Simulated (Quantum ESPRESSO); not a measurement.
# Bands by layer and vacuum level of bilayer H-MoTe2, part 2 of 2

How far below the vacuum do the levels of bilayer H-MoTe2 lie, and where along the normal do they sit? Spin–orbit coupling is left out of the bands unless a step names it.

From the literature, measured:
- Band energy, P1 minus P2 PL peak separation (P1 tentatively interlayer exciton from upper conduction band CB2 at K; compared with splitting of two lowest conduction bands at K): 33.9 meV (photoluminescence, multi-Voigt fit; exfoliated bilayer on PDMS, no applied strain; 300 K; Tentative interlayer exciton assignment; separation of overlapping fitted exciton peaks, not a direct conduction-band splitting; P1 seen only at room temperature). “Strain Induced Indirect-to-Direct Bandgap Transition, Photoluminescence Enhancement, and Linewidth Reduction in Bilayer MoTe2”, 2022, arxiv:2209.11835.
- Band energy, valence band top at K minus valence band top at Gamma, bilayer: 0 eV (ARPES (45 eV synchrotron); exfoliated bilayer, measured at 30-40 K; K and Gamma tops degenerate only within experimental resolution; printed as 0 without uncertainty). “Direct Measurement of the Electronic Structure and band gap nature of atomic-layer-thick 2H-MoTe2”, 2020, arxiv:2001.05894.

Quantum ESPRESSO 7.5; DFT, PBEsol, plane waves, ultrasoft GBRV pseudopotentials, scalar-relativistic.

So far, gap on the k-mesh (eV): step 3 (relaxation) 0.589; step 4 (self-consistent run) 0.546.

### Step 6. Bands by layer

The bands are solved at chosen points on the fixed potential, and their plane-wave coefficients give each state's share by layer.

bands.in reads:

```
&control
  calculation = 'bands'
  prefix = 'pes'
  outdir = './tmp'
  pseudo_dir = './pp'
  verbosity = 'high'
/
&system
  ibrav = 0
  nat = 6
  ntyp = 2
  ecutwfc = 40.0
  ecutrho = 200.0
  occupations = 'smearing'
  nbnd = 35
  smearing = 'fd'
  degauss = 0.00147
/
&electrons
  conv_thr = 3.6e-08
  mixing_beta = 0.3
  electron_maxstep = 120
  mixing_mode = 'local-TF'
  diago_full_acc = .true.
/
ATOMIC_SPECIES
Te 127.6000 te_pbesol_v1.uspp.F.UPF
Mo 95.9500 mo_pbesol_v1.uspp.F.UPF
CELL_PARAMETERS angstrom
 3.518199740 0.000000000 0.000000000
 -1.759099870 3.046848930 0.000000000
 0.000000000 0.000000000 25.591986550
ATOMIC_POSITIONS crystal
Te 0.333333330 0.666666670 0.699614560
Mo 0.666666670 0.333333330 0.629572070
Te 0.333333330 0.666666670 0.559381430
Te 0.666666670 0.333333330 0.440618570
Mo 0.333333330 0.666666670 0.370427930
Te 0.666666670 0.333333330 0.300385440
K_POINTS crystal
48
 0.33333333 0.33333333 0.00000000 1
 0.31666667 0.31666667 0.00000000 1
 0.30000000 0.30000000 0.00000000 1
 0.28333333 0.28333333 0.00000000 1
 0.26666667 0.26666667 0.00000000 1
 0.25000000 0.25000000 0.00000000 1
 ! [... 40 more points ...]
 0.36666667 0.26666667 0.00000000 1
 0.35000000 0.30000000 0.00000000 1
```

Launch:

```sh
$ OMP_NUM_THREADS=1 mpirun -n 4 pw.x -nk 4 -in bands.in > bands.out
```

It took 43 s on 4 MPI ranks of Intel Xeon Platinum 8488C (Sapphire Rapids), shared host; 2.8 min of CPU time.

A(k,E), total over k along the path and E. Zero: valence-band maximum.

Ten even steps from '0' (0.05 eV⁻¹) to '9' (7.46 eV⁻¹), each cell a mean:
```
332111211112321111222344322233
001122223458996432233334332100
110011112488678532211222332111
443222246741013765321101123454
124665665200000144554444444321
444333331000000001234444444444
211112100000000000000000000112
110000000122112100000000000011
333221112211111221001223333333
001234665556776555555444311000
001233344566666777654322321100
333213335677777544543333354333
111233243432223431134443323211
444543445321112243111112234444
345444541000000014432222223543
453345310000000001343222222244
322432111100000111233210001123
665432110111111101123333334566
111100001110001111001322223311
000000000011111000000022221000
000000000000000000000000000000
000000000000000000000000000000
```
Columns: k along the path (Å⁻¹) from 0 to 2.82; rows upwards: E (eV) from -7.45 to 3.61.

A(k,E), top over k along the path and E. Zero: valence-band maximum.

Ten even steps from '_' (0.02 eV⁻¹) to '@' (2.43 eV⁻¹), each cell a mean:
```
----::....::::....__....::::..__......::::--====--::::------
____..::::::::::--==++%%@@%%++==--::::--==========--::..____
....__..........::==##**++**##++--::::::..::::::----::......
++++==::::::::==**##==..____--****++==--::........::==++**++
::::++%%########++::__________..==++++++++++++++++****==::::
++****======----..________________::----==++++++++++++++**++
--::....::::..________________________________________..::--
::..________________............______________________....::
======--::::....::::............::..____..::::::----========
____..::--++**##****##%%%%%%##******++**++++++++--......____
____..::------==++**##%%%%%%##%%%%%%##**++==::::--::....____
------::..------**##%%@@@@@@@@##++++++==----------++==------
........------====++==--::::==++--....--========--::--::....
======**==--====++--::......::--++--::........::::--========
--==**====++++++..______________..==++--::::::::::----++==--
====--::==++--..__________________..--==--::::::::::::::====
--::::==--::::::::..__________..::::::----::..______....::--
++++==--::......__..::::::::::..__....::--::--------====++++
____..__________......______........____..::::::::::::::..__
____________________..........______________..::::..________
____________________________________________________________
____________________________________________________________
```
Columns: k along the path (Å⁻¹) from 0 to 2.82; rows upwards: E (eV) from -7.45 to 3.61.

A(k,E), middle over k along the path and E. Zero: valence-band maximum.

Ten even steps from '_' (0.02 eV⁻¹) to '@' (2.66 eV⁻¹), each cell a mean:
```
::::..............____..::..____....::::::------::......::::
____..........::--==++%%@@%%++==--::::::--::::----::....____
________........::++%%@@@@@@@@**--::::......::::::::..______
::::::::::::::--**##==......--####++--::..________....::::::
......::::----====::__________..----==--::::........::::....
::::::::....::::..________________..::::::::..........::::::
________......__________....________________________________
__________________::----::----::____________________________
................--::..______..::--..____..::::--::::........
______..::--++++------======------==========----::..________
____..::----------======--====++++++++==--::....----....____
------::..::--::====--------------======--------==++==------
......::==--::----::::......::::::....::----------::--::....
------==--::----==::..........::----..____......::--==------
----++==--======..______________..----::::..........::++----
++++==--++==::..__________________..----::..........::--++++
==::::----::..______________________..----::..______....::==
%%##**++==::::..__________________..::--==--==----====++##%%
....::..______........________......____::==--::::--====::..
____________________..........____________..------::..______
____________________________________________________________
____________________________________________________________
```
Columns: k along the path (Å⁻¹) from 0 to 2.82; rows upwards: E (eV) from -7.45 to 3.61.

Peaks of A(k,E) at the labelled points: for each region the eleven nearest the zero at most, each over 6 % of that point's highest, and the highest may be left out; weight and spread sum the levels within three half widths or 0.3 eV, so near peaks share levels. Peaks of the spectral function, the first 40 of 88 rows:

| point | weight on | E (eV) | A (1/eV) | weight near the peak | rms spread of levels (eV) |
| --- | --- | --- | --- | --- | --- |
| K | total | -4.31 | 3.604 | 4 | 0.271 |
| K | total | -3.93 | 5.013 | 3 | 0.177 |
| K | total | -3.21 | 4.651 | 2 | 0 |
| K | total | -2.19 | 4.468 | 2 | 0 |
| K | total | -0.57 | 3.152 | 2 | 0.101 |
| K | total | -0.45 | 3.166 | 2 | 0.101 |
| K | total | 0.65 | 4.951 | 3 | 0.128 |
| K | total | 1.69 | 2.981 | 3 | 0.174 |
| K | total | 2.05 | 4.717 | 3 | 0.174 |
| K | total | 3.53 | 4.459 | 2 | 0 |
| K | top | -4.31 | 1.082 | 1.314 | 0.281 |
| K | top | -3.93 | 1.65 | 0.938 | 0.17 |
| K | top | -3.21 | 1.638 | 0.71 | 0 |
| K | top | -2.19 | 1.387 | 0.616 | 0 |
| K | top | -0.57 | 1.336 | 0.863 | 0.101 |
| K | top | -0.45 | 1.371 | 0.863 | 0.101 |
| K | top | 0.65 | 2.141 | 1.235 | 0.122 |
| K | top | 1.69 | 1.128 | 1.172 | 0.172 |
| K | top | 2.05 | 1.879 | 1.172 | 0.172 |
| K | top | 3.53 | 1.616 | 0.723 | 0 |
| K | middle | -4.29 | 1.441 | 1.371 | 0.252 |
| K | middle | -3.93 | 1.713 | 1.124 | 0.184 |
| K | middle | -3.21 | 1.376 | 0.58 | 0 |
| K | middle | -2.19 | 1.695 | 0.769 | 0 |
| K | middle | -0.59 | 0.485 | 0.274 | 0.099 |
| K | middle | 0.67 | 0.681 | 0.531 | 0.134 |
| K | middle | 0.91 | 0.826 | 0.531 | 0.134 |
| K | middle | 1.69 | 0.724 | 0.655 | 0.18 |
| K | middle | 2.05 | 0.96 | 0.655 | 0.18 |
| K | middle | 3.53 | 1.226 | 0.553 | 0 |
| Γ | total | -6.17 | 2.204 | 1 | 0 |
| Γ | total | -5.21 | 2.231 | 1 | 0 |
| Γ | total | -2.97 | 2.569 | 1 | 0 |
| Γ | total | -2.19 | 9.02 | 4 | 0.007 |
| Γ | total | -1.39 | 9.993 | 6 | 0.138 |
| Γ | total | 0.01 | 2.373 | 1 | 0 |
| Γ | total | 2.69 | 8.715 | 8 | 0.197 |
| Γ | total | 2.83 | 8.548 | 8 | 0.197 |
| Γ | total | 3.51 | 2.974 | 1 | 0 |
| Γ | top | -6.17 | 0.694 | 0.312 | 0 |

States with weight above 0.08 nearest the zero at K of the zone, within the window kept, -6.2 to 3.7 eV (levels that the program groups as degenerate share a row):

| E (eV) | weight, total | weight, top | weight, middle |
| --- | --- | --- | --- |
| -3.93 | 2.00 | 0.67 | 0.67 |
| -3.22 | 2.00 | 0.71 | 0.58 |
| -2.19 | 2.00 | 0.62 | 0.77 |
| -0.62 | 1.00 | 0.42 | 0.17 |
| -0.42 | 1.00 | 0.45 | 0.11 |
| 0.65 | 2.00 | 0.89 | 0.22 |
| 0.92 | 1.00 | 0.34 | 0.31 |
| 1.68 | 1.00 | 0.37 | 0.26 |
| 2.05 | 2.00 | 0.80 | 0.40 |
| 3.52 | 2.00 | 0.72 | 0.55 |

States with weight above 0.08 nearest the zero at Γ of the zone, within the window kept, -6.2 to 3.7 eV (levels that the program groups as degenerate share a row):

| E (eV) | weight, total | weight, top | weight, middle |
| --- | --- | --- | --- |
| -2.20 | 2.00 | 0.85 | 0.31 |
| -2.19 | 2.00 | 0.86 | 0.28 |
| -1.57 | 1.00 | 0.42 | 0.16 |
| -1.40 | 2.00 | 0.76 | 0.47 |
| -1.36 | 2.00 | 0.77 | 0.45 |
| -1.11 | 1.00 | 0.41 | 0.18 |
| 0.00 | 1.00 | 0.19 | 0.61 |
| 2.52 | 2.00 | 0.32 | 1.36 |
| 2.68 | 2.00 | 0.66 | 0.68 |
| 2.85 | 2.00 | 0.87 | 0.26 |

States with weight above 0.08 nearest the zero at M of the zone, within the window kept, -6.2 to 3.7 eV (levels that the program groups as degenerate share a row):

| E (eV) | weight, total | weight, top | weight, middle |
| --- | --- | --- | --- |
| -2.30 | 1.00 | 0.28 | 0.43 |
| -2.11 | 1.00 | 0.33 | 0.34 |
| -1.33 | 1.00 | 0.41 | 0.19 |
| -1.26 | 1.00 | 0.38 | 0.24 |
| -0.95 | 1.00 | 0.29 | 0.41 |
| -0.69 | 1.00 | 0.30 | 0.39 |
| 0.95 | 1.00 | 0.45 | 0.09 |
| 1.01 | 1.00 | 0.45 | 0.09 |
| 1.19 | 1.00 | 0.41 | 0.18 |
| 1.41 | 1.00 | 0.43 | 0.13 |

### Step 7. Results

| Quantity | Value |
| --- | --- |
| ionisation potential | 4.45 eV |
| electron affinity (Kohn–Sham) | 3.96 eV |

**Reading.** The valence top of bilayer H-MoTe2 lies 4.45 eV below the vacuum and the lowest empty level 3.96 eV. The gap on the path is indirect, from Γ to a point between K and Γ. No difference from the measured values is worked out, since they weren't matched one to one with these outputs. The in-plane lattice is the parent's, not this functional's own, and band edges are sensitive to such strain. Where the k-mesh misses a band edge that the path finds, ionisation potential and affinity are moved to the path's edges (step: bands potential). Spin–orbit coupling is left out, which matters for the heavy atoms here. The affinity uses the Kohn–Sham gap, which is too small, so the true affinity is lower and the true ionisation potential usually higher.

[Logs are printed without paths, hosts, clocks, repeated set-up lines and the standing remarks that a program may print on its own settings, such as how far it seeks lower states.]

[Hosts, paths, dates, database ids (printed as entryN), source tags and the programs' standing remarks are cut or masked in the printed files.]

[Maps of the electrostatic potential energy from the unnamed code leave out the sawtooth potential of an applied field or a dipole correction, so their vacuum need not be flat; work functions include it.]
